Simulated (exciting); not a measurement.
## Electron–core-hole interaction in the Ca K spectrum of CaS (Oldhamite)

Aim: the Ca K absorption edge of CaS (Oldhamite) with the electron–hole interaction treated explicitly, and what each term of the kernel does.

Program: exciting sodium. Level of theory: X-ray absorption, core-level Bethe-Salpeter equation, exchange and statically screened direct term, Tamm-Dancoff, all-electron LAPW+lo LDA. Results are calculated unless marked as measured.

The database entry behind the starting cell differs from later determinations by our own check (0.1 to 0.3 % short, probably kX units), so it need not match the best structure at ambient conditions.

## 1. Starting point

Symmetry: Fm-3m, No. 225, cubic system. The conventional cell has a = 5.686 Å, b = 5.686 Å, c = 5.686 Å, α = 90.00°, β = 90.00°, γ = 90.00°. Nearest to Ca lie 6 S at 2.84 Å. Nearest to S lie 6 Ca at 2.84 Å. Farther neighbours and most contacts between anions are not listed.

Coordinates:

```cif
data_structure
_symmetry_space_group_name_H-M 'P 1'
_symmetry_Int_Tables_number 1
_cell_length_a 4.0206
_cell_length_b 4.0206
_cell_length_c 4.0206
_cell_angle_alpha 60.000
_cell_angle_beta 60.000
_cell_angle_gamma 60.000
_cell_volume 45.96
loop_
_atom_site_label
_atom_site_type_symbol
_atom_site_fract_x
_atom_site_fract_y
_atom_site_fract_z
_atom_site_occupancy
Ca1 Ca 0.00000 0.00000 0.00000 1
S2 S 0.50000 0.50000 0.50000 1
```

Differences between curves are given as r.m.s. difference over r.m.s. height.

## 2. Ground state

The species files are the program's own, with muffin-tin radii set in the input.

input.xml reads:

```
<input>
  <title>CaS</title>
  <structure speciespath="." autormt="false" epslat="1.0e-5">
    <crystal>
      <basevect>0.0000000000 5.3724913713 5.3724913713</basevect>
      <basevect>5.3724913713 0.0000000000 5.3724913713</basevect>
      <basevect>5.3724913713 5.3724913713 0.0000000000</basevect>
    </crystal>
    <species speciesfile="Ca.xml" rmt="2.464">
      <atom coord="0.0000000000 0.0000000000 0.0000000000"/>
    </species>
    <species speciesfile="S.xml" rmt="2.300">
      <atom coord="0.5000000000 0.5000000000 0.5000000000"/>
    </species>
  </structure>
  <groundstate do="fromscratch" xctype="LDA_PW" ngridk="4 4 4" rgkmax="7" gmaxvr="14" nempty="8" swidth="0.001" maxscl="100" epsengy="1e-5"/>
</input>
```

The run is started by

```
$ OMP_NUM_THREADS=1 mpirun -n 2 exciting
```

Numbers of over 12 decimals in the logs are rounded to 6 here.

The log of the run:

```text
EXCITING SODIUM started
********************************************************************************
* Ground-state run starting from atomic densities                              *
********************************************************************************
+ Starting initialization                                                      +
[... lattice and species ...]
 Spin treatment                             :    spin-unpolarised
 Number of Bravais lattice symmetries       :      48
[...]
+ Self-consistent loop stopped                                                 +
 STATE.OUT is written
********************************************************************************
* Groundstate module stopped                                                   *
********************************************************************************
 Total time spent (seconds)                 :         9.48
- CAUTION! Warnings have been written in file WARNING.OUT !                    -
| EXCITING SODIUM stopped                                                      =
[key lines of the parts left out:]
Total energy                               :     -1076.94605648
Fermi energy                               :         0.14705000
```

Run time: 10 s. Hardware: 2 MPI ranks of Arm Neoverse V1, shared host.

The warnings file holds hints only, no warning.

The mesh shows a gap of 2.14 eV. Core levels (Dirac, from the valence top):

| atom | level | energy (eV) |
| --- | --- | --- |
| Ca | 1s1/2 | -3929.5 |
| Ca | 2s1/2 | -404.9 |
| Ca | 2p1/2 | -328.8 |
| Ca | 2p3/2 | -325.1 |
| S | 1s1/2 | -2388.6 |
| S | 2s1/2 | -202.6 |
| S | 2p1/2 | -149.1 |
| S | 2p3/2 | -147.9 |

## 3. A richer basis for the empty states

Each species file gets more local orbitals, built from u and its energy derivative at 0.15 Ha and u at 0.9 Ha.

input.xml is that of step 2.

SPECIES.xml, added lines reads:

```
<lo l="L">  <!-- L = 0, 1, 2 -->
  <wf matchingOrder="0" trialEnergy="0.1500" searchE="false"/>
  <wf matchingOrder="1" trialEnergy="0.1500" searchE="false"/>
  <wf matchingOrder="0" trialEnergy="0.9000" searchE="false"/>
</lo>
```

The run is started by

```
$ OMP_NUM_THREADS=1 mpirun -n 2 exciting
```

The log of the run:

```text
EXCITING SODIUM started
********************************************************************************
* Ground-state run starting from atomic densities                              *
********************************************************************************
+ Starting initialization                                                      +
[... lattice and species ...]
 Spin treatment                             :    spin-unpolarised
 Number of Bravais lattice symmetries       :      48
[...]
+ Self-consistent loop stopped                                                 +
 STATE.OUT is written
********************************************************************************
* Groundstate module stopped                                                   *
********************************************************************************
 Total time spent (seconds)                 :        10.29
- CAUTION! Warnings have been written in file WARNING.OUT !                    -
| EXCITING SODIUM stopped                                                      =
[key lines of the parts left out:]
Total energy                               :     -1076.94647486
Fermi energy                               :         0.14725885
```

Wall time 12 s (2 MPI ranks).

Against the first ground state the total energy moves by -6 meV an atom and the gap by 0.00 eV.

## 4. Screening, kernels and BSE for Ca atom 1

The absorber has 6 S at 2.84 Å (octahedral, site symmetry m-3m).

input.xml: that of step 3 with these lines changed.

```diff
@@ -15,3 +15,20 @@
   </structure>
-  <groundstate do="fromscratch" xctype="LDA_PW" ngridk="4 4 4" rgkmax="7" gmaxvr="14" nempty="8" swidth="0.001" maxscl="100" epsengy="1e-5"/>
+  <groundstate do="skip" xctype="LDA_PW" ngridk="4 4 4" rgkmax="7" gmaxvr="14" nempty="8" swidth="0.001" maxscl="100" epsengy="1e-5"/>
+  <xs xstype="BSE" ngridk="5 5 5" ngridq="5 5 5" vkloff="0.097 0.273 0.493" rgkmax="7" nempty="27" gqmax="3" lmaxapwwf="5" lmaxemat="2" broad="0.01654" tevout="true">
+    <energywindow intv="144.042 145.659" points="439"/>
+    <screening screentype="full" nempty="45"/>
+    <BSE xas="true" xasspecies="1" xasatom="1" xasedge="K" bsetype="singlet" nstlxas="1 23"/>
+    <qpointset>
+      <qpoint>0 0 0</qpoint>
+    </qpointset>
+    <plan>
+      <doonly task="xsgeneigvec"/>
+      <doonly task="writepmatxs"/>
+      <doonly task="scrgeneigvec"/>
+      <doonly task="scrwritepmat"/>
+      <doonly task="screen"/>
+      <doonly task="scrcoulint"/>
+      <doonly task="exccoulint"/>
+    </plan>
+  </xs>
 </input>
```

input.xml for the last start (plan only) reads:

```
  <plan>
    <doonly task="bse"/>
  </plan>
```

The run is started by

```
$ OMP_NUM_THREADS=1 mpirun -n 2 exciting
$ OMP_NUM_THREADS=2 exciting
```

The log of the run:

```text
| EXCITING SODIUM started for task xsgeneigvec ( 301)                          =
One-shot GS runs for BSE calculations
One-shot GS runs for k+qmt/2 grids
Info(xsgeneigvec): Generating eigenvectors for Q-point      1
Info(xsgeneigvec): Generation of eigenvectors finished
| EXCITING SODIUM started for task writepmatxs ( 320)                          =
Info(writepmatxs): Momentum matrix elements finished
| EXCITING SODIUM started for task scrgeneigvec ( 401)                         =
One-shot GS runs for BSE calculations
One-shot GS runs for k+qmt/2 grids
[...]
Info(setup_bse_block): Setting up RR part of hamiltonian
Info(setup_bse_block): Singlet spin state
Info(bse): Diagonalizing RR Hamiltonian (TDA)
Info(bse): Invoking Lapack routine ZHEEVR
      5750 eigen solutions found in the interval:
         i1=       1 i2=    5750
Info(bse): Writing excition energies and oscillator strengths to text file.
Info(makespectrum_dist): Making spectrum using formula for coupling with time reversed AR basis.
Info(makespectrum_dist): Using formalism for vanishing momentum transfer.
Info(writederived): Writing quantities derived from the macroscopic dielectric function.
Info(bselauncher): Spectrum finished for iqmt=  1
Info(bselauncher): All done for BSE type singlet
```

The job ended after 34 min (2 MPI ranks).

Wall time by task: xsgeneigvec 3.9 s, writepmatxs 15 s, scrgeneigvec 3.4 s, scrwritepmat 2.1 s, screen 1.7 min, scrcoulint 13 min, exccoulint 16 min, bse 2.7 min.

The Ca K spectrum of Ca atom 1 (energy from the Kohn–Sham onset, core level to the lowest empty state found on the meshes used, 3931.59 eV; the ground-state mesh sets it, and the shifted mesh has its lowest transition 0.08 eV above it; Im ε scaled to the maximum of the singlet run; cut below the end of the band set):

| E (eV) | Im ε |
| --- | --- |
| -2.5 | 0.02 |
| -2.0 | 0.03 |
| -1.5 | 0.03 |
| -1.0 | 0.04 |
| -0.5 | 0.05 |
| 0.0 | 0.07 |
| 0.5 | 0.10 |
| 1.0 | 0.18 |
| 1.5 | 0.32 |
| 2.0 | 0.46 |
| 2.5 | 0.57 |
| 3.0 | 0.78 |
| 3.5 | 0.94 |
| 4.0 | 0.88 |
| 4.5 | 0.77 |
| 5.0 | 0.83 |
| 5.5 | 0.87 |
| 6.0 | 0.97 |
| 6.5 | 0.97 |
| 7.0 | 0.88 |
| 7.5 | 0.76 |
| 8.0 | 0.69 |
| 8.5 | 0.57 |
| 9.0 | 0.46 |
| 9.5 | 0.42 |
| 10.0 | 0.49 |
| 10.5 | 0.57 |
| 11.0 | 0.54 |
| 11.5 | 0.57 |
| 12.0 | 0.48 |
| 12.5 | 0.47 |
| 13.0 | 0.50 |
| 13.5 | 0.45 |
| 14.0 | 0.50 |
| 14.5 | 0.58 |
| 15.0 | 0.60 |
| 15.5 | 0.53 |
| 16.0 | 0.50 |
| 16.5 | 0.43 |
| 17.0 | 0.37 |
| 17.5 | 0.38 |
| 18.0 | 0.41 |
| 18.5 | 0.45 |
| 19.0 | 0.55 |
| 19.5 | 0.62 |
| 20.0 | 0.67 |
| 20.5 | 0.59 |
| 21.0 | 0.45 |
| 21.5 | 0.38 |

Maxima (height): 3.6 eV (0.95), 6.2 eV (1.00), 10.4 eV (0.57), 11.3 eV (0.57), 13.0 eV (0.50), 14.9 eV (0.60) and 20.1 eV (0.67).

The Hamiltonian has 5750 rows. The lowest groups of eigenvalues and the brightest ones, on the scale above (the program counts from the shifted mesh's onset, 0.08 eV higher). Core spinors bring spin-forbidden partners, so dark means forbidden by spin or by symmetry, and the shifted mesh splits states that symmetry would keep together:

| energy (eV) | states within 10 meV | relative strength |
| --- | --- | --- |
| -3.737 | 6 | dark |
| -2.939 | 2 | 2.1e-4 |
| -2.919 | 2 | dark |
| -0.267 | 2 | dark |
| -0.027 | 4 | 1.6e-4 |
| 0.051 | 2 | dark |
| 1.160 | 4 | 0.067 |
| 5.070 | 4 | 0.56 |
| 5.993 | 4 | 1.00 |
| 6.089 | 4 | 0.77 |
| 6.139 | 2 | 0.65 |
| 11.371 | 4 | 0.82 |
| 12.894 | 4 | 0.61 |
| 19.377 | 4 | 0.55 |

## 5. Independent particles

input.xml: that of step 4 with these lines changed.

```diff
@@ -19,3 +19,3 @@
     <screening screentype="full" nempty="45"/>
-    <BSE xas="true" xasspecies="1" xasatom="1" xasedge="K" bsetype="singlet" nstlxas="1 23"/>
+    <BSE xas="true" xasspecies="1" xasatom="1" xasedge="K" bsetype="IP" nstlxas="1 23"/>
     <qpointset>
@@ -24,9 +24,3 @@
     <plan>
-      <doonly task="xsgeneigvec"/>
-      <doonly task="writepmatxs"/>
-      <doonly task="scrgeneigvec"/>
-      <doonly task="scrwritepmat"/>
-      <doonly task="screen"/>
-      <doonly task="scrcoulint"/>
-      <doonly task="exccoulint"/>
+      <doonly task="bse"/>
     </plan>
```

The run is started by

```
$ OMP_NUM_THREADS=2 exciting
```

The log of the run:

```text
| EXCITING SODIUM started for task bse ( 445)                                  =
Info(bselauncher): Init time:    0.578224
Info(bselauncher): Setting up and diagonalizing BSE Hamiltonian.
Info(bselauncher): Using momentum transfer vectors from list :   1 to  1
Info(bselauncher): Distributing qmt-points over   1 processes.
Info(bselauncher): BSE type: IP
Info(bselauncher): Momentum transfer list index: iqmt=  1
Info(bselauncher): Momentum transfer: vqmtl=   0.000   0.000   0.000
Info(bse): Inspecting occupations...
Info(setranges_modxs): Number of non-reduced k-points:      125
[...]
highest unoccupied state:  31
  Opening gap with a scissor of:      0.000/H      0.000/eV
Info(select_transitions): Number of participating transitions:    5750
Info(bse): Selecting transitions...
Info(bse):bsegap (eV):  3931.673156
Info(bse): IP requested, nothing much to do
Info(bse): Writing excition energies and oscillator strengths to text file.
Info(makespectrum_dist): Making spectrum using formula for coupling with time reversed AR basis.
Info(makespectrum_dist): Using formalism for vanishing momentum transfer.
Info(writederived): Writing quantities derived from the macroscopic dielectric function.
Info(bselauncher): Spectrum finished for iqmt=  1
Info(bselauncher): All done for BSE type IP
```

It took 1.5 s on 2 threads.

Maxima (height): 8.5 eV (0.86), 12.1 eV (0.60), 13.6 eV (0.54), 16.4 eV (0.68) and 21.0 eV (0.92); 1 lower ones aren't listed. The spectrum differs from the singlet run by 46 % r.m.s. The highest maximum lies at 21.0 eV (0.92), against 6.2 eV (1.00).

## 6. Exchange alone

input.xml: that of step 5 with these lines changed.

```diff
@@ -19,3 +19,3 @@
     <screening screentype="full" nempty="45"/>
-    <BSE xas="true" xasspecies="1" xasatom="1" xasedge="K" bsetype="IP" nstlxas="1 23"/>
+    <BSE xas="true" xasspecies="1" xasatom="1" xasedge="K" bsetype="RPA" nstlxas="1 23"/>
     <qpointset>
```

The run is started by

```
$ OMP_NUM_THREADS=2 exciting
```

The log of the run:

```text
| EXCITING SODIUM started for task bse ( 445)                                  =
Info(bselauncher): Init time:    0.580216
Info(bselauncher): Setting up and diagonalizing BSE Hamiltonian.
Info(bselauncher): Using momentum transfer vectors from list :   1 to  1
Info(bselauncher): Distributing qmt-points over   1 processes.
Info(bselauncher): BSE type: RPA
Info(bselauncher): Momentum transfer list index: iqmt=  1
Info(bselauncher): Momentum transfer: vqmtl=   0.000   0.000   0.000
Info(bse): Inspecting occupations...
Info(setranges_modxs): Number of non-reduced k-points:      125
[...]
Info(setup_bse_block): Setting up RR part of hamiltonian
Info(setup_bse_block): Using RPA approximation
Info(bse): Diagonalizing RR Hamiltonian (TDA)
Info(bse): Invoking Lapack routine ZHEEVR
      5750 eigen solutions found in the interval:
         i1=       1 i2=    5750
Info(bse): Writing excition energies and oscillator strengths to text file.
Info(makespectrum_dist): Making spectrum using formula for coupling with time reversed AR basis.
Info(makespectrum_dist): Using formalism for vanishing momentum transfer.
Info(writederived): Writing quantities derived from the macroscopic dielectric function.
Info(bselauncher): Spectrum finished for iqmt=  1
Info(bselauncher): All done for BSE type RPA
```

It took 2.8 min on 2 threads.

Maxima (height): 8.5 eV (0.86), 12.1 eV (0.60), 13.6 eV (0.54), 16.4 eV (0.68) and 21.0 eV (0.92); 1 lower ones aren't listed. The spectrum is that of the independent-particle run within 1 %.

## 7. Direct term alone

input.xml: that of step 6 with these lines changed.

```diff
@@ -19,3 +19,3 @@
     <screening screentype="full" nempty="45"/>
-    <BSE xas="true" xasspecies="1" xasatom="1" xasedge="K" bsetype="RPA" nstlxas="1 23"/>
+    <BSE xas="true" xasspecies="1" xasatom="1" xasedge="K" bsetype="triplet" nstlxas="1 23"/>
     <qpointset>
```

The run is started by

```
$ OMP_NUM_THREADS=2 exciting
```

The log of the run:

```text
| EXCITING SODIUM started for task bse ( 445)                                  =
Info(bselauncher): Init time:    0.578965
Info(bselauncher): Setting up and diagonalizing BSE Hamiltonian.
Info(bselauncher): Using momentum transfer vectors from list :   1 to  1
Info(bselauncher): Distributing qmt-points over   1 processes.
Info(bselauncher): BSE type: triplet
Info(bselauncher): Momentum transfer list index: iqmt=  1
Info(bselauncher): Momentum transfer: vqmtl=   0.000   0.000   0.000
Info(bse): Inspecting occupations...
[...]
Info(setup_bse_block): Setting up RR part of hamiltonian
Info(setup_bse_block): Triplet spin state
Info(bse): Diagonalizing RR Hamiltonian (TDA)
Info(bse): Invoking Lapack routine ZHEEVR
      5750 eigen solutions found in the interval:
         i1=       1 i2=    5750
Info(bse): Writing excition energies and oscillator strengths to text file.
Info(makespectrum_dist): Making spectrum using formula for coupling with time reversed AR basis.
Info(makespectrum_dist): Using formalism for vanishing momentum transfer.
Info(writederived): Writing quantities derived from the macroscopic dielectric function.
Info(bselauncher): Spectrum finished for iqmt=  1
Info(bselauncher): All done for BSE type triplet
```

Run time: 2.8 min. Hardware: 2 threads.

Maxima (height): 3.6 eV (0.95), 6.2 eV (1.00), 11.3 eV (0.57), 14.9 eV (0.60) and 20.1 eV (0.67); 2 lower ones aren't listed. The spectrum is that of the singlet run within 1 %.

## 8. From independent particles to the full kernel

| level | curve passes 0.15 (eV) | highest maximum (eV) | its height |
| --- | --- | --- | --- |
| IP | 2.6 | 21.0 | 0.92 |
| RPA | 2.6 | 21.0 | 0.92 |
| direct only | 0.9 | 6.2 | 1.00 |
| singlet | 0.9 | 6.2 | 1.00 |

| E (eV) | IP | RPA | direct only | singlet |
| --- | --- | --- | --- | --- |
| -2.0 | 0.01 | 0.01 | 0.03 | 0.03 |
| -1.0 | 0.02 | 0.02 | 0.04 | 0.04 |
| 0.0 | 0.02 | 0.02 | 0.07 | 0.07 |
| 1.0 | 0.04 | 0.04 | 0.18 | 0.18 |
| 2.0 | 0.10 | 0.10 | 0.46 | 0.46 |
| 3.0 | 0.18 | 0.18 | 0.78 | 0.78 |
| 4.0 | 0.35 | 0.35 | 0.88 | 0.88 |
| 5.0 | 0.42 | 0.42 | 0.83 | 0.83 |
| 6.0 | 0.47 | 0.47 | 0.97 | 0.97 |
| 7.0 | 0.62 | 0.62 | 0.88 | 0.88 |
| 8.0 | 0.79 | 0.79 | 0.69 | 0.69 |
| 9.0 | 0.79 | 0.79 | 0.46 | 0.46 |
| 10.0 | 0.48 | 0.48 | 0.49 | 0.49 |
| 11.0 | 0.51 | 0.51 | 0.54 | 0.54 |
| 12.0 | 0.59 | 0.59 | 0.48 | 0.48 |
| 13.0 | 0.50 | 0.50 | 0.50 | 0.50 |
| 14.0 | 0.50 | 0.50 | 0.50 | 0.50 |
| 15.0 | 0.56 | 0.56 | 0.60 | 0.60 |
| 16.0 | 0.67 | 0.67 | 0.50 | 0.50 |
| 17.0 | 0.59 | 0.59 | 0.37 | 0.37 |
| 18.0 | 0.43 | 0.43 | 0.41 | 0.41 |
| 19.0 | 0.46 | 0.46 | 0.55 | 0.55 |
| 20.0 | 0.63 | 0.63 | 0.67 | 0.67 |
| 21.0 | 0.92 | 0.92 | 0.45 | 0.45 |

## 9. Summary of results

```
absorber and edge   : Ca K, atom 1
surroundings        : 6 S at 2.84 Å (octahedral, site symmetry m-3m)
first bright state  : 1.16 eV from the Kohn–Sham onset, on this mesh
highest maximum     : 6.2 eV
cost of the BSE run : 34 min on 2 MPI ranks of Arm Neoverse V1, shared host; the last task ran on as many threads
```

Is a core exciton bound? No bright one: the first bright state (over 5 % of the brightest) lies at 1.16 eV from the Kohn–Sham onset and at 1.08 eV from the lowest bare transition of its own mesh; weaker or dark states reach down to -3.74 eV. Exchange alone changes the independent-particle spectrum by 0.0 % r.m.s. Leaving exchange out of the full kernel changes the spectrum by 0.0 % r.m.s. A mesh of 125 points doesn't converge binding energies. The kernel cutoff is low for a compact core orbital, so the effect of exchange is a lower bound. The zero comes from the unshifted 4×4×4 ground-state mesh; it is exact only where the band minimum lies on that mesh. The Kohn–Sham onset, 3932 eV, is no photon energy (tabulated edge of the element: 4038.5 eV): the scale needs a rigid shift. No quasiparticle correction widens the gap or stretches the bands. Quadrupole transitions, which feed the pre-edge, are left out. Vibrations and energy-dependent lifetimes are left out. The structure is a published determination, not relaxed.

[Banner, clock and machine lines of the logs are left out without a mark of their own.]

[Logs are printed without paths, hosts, clocks, repeated set-up lines and the standing remarks that a program may print on its own settings, such as how far it seeks lower states.]

[Hosts, paths, dates, database ids (printed as entryN), source tags and the programs' standing remarks are cut or masked in the printed files.]
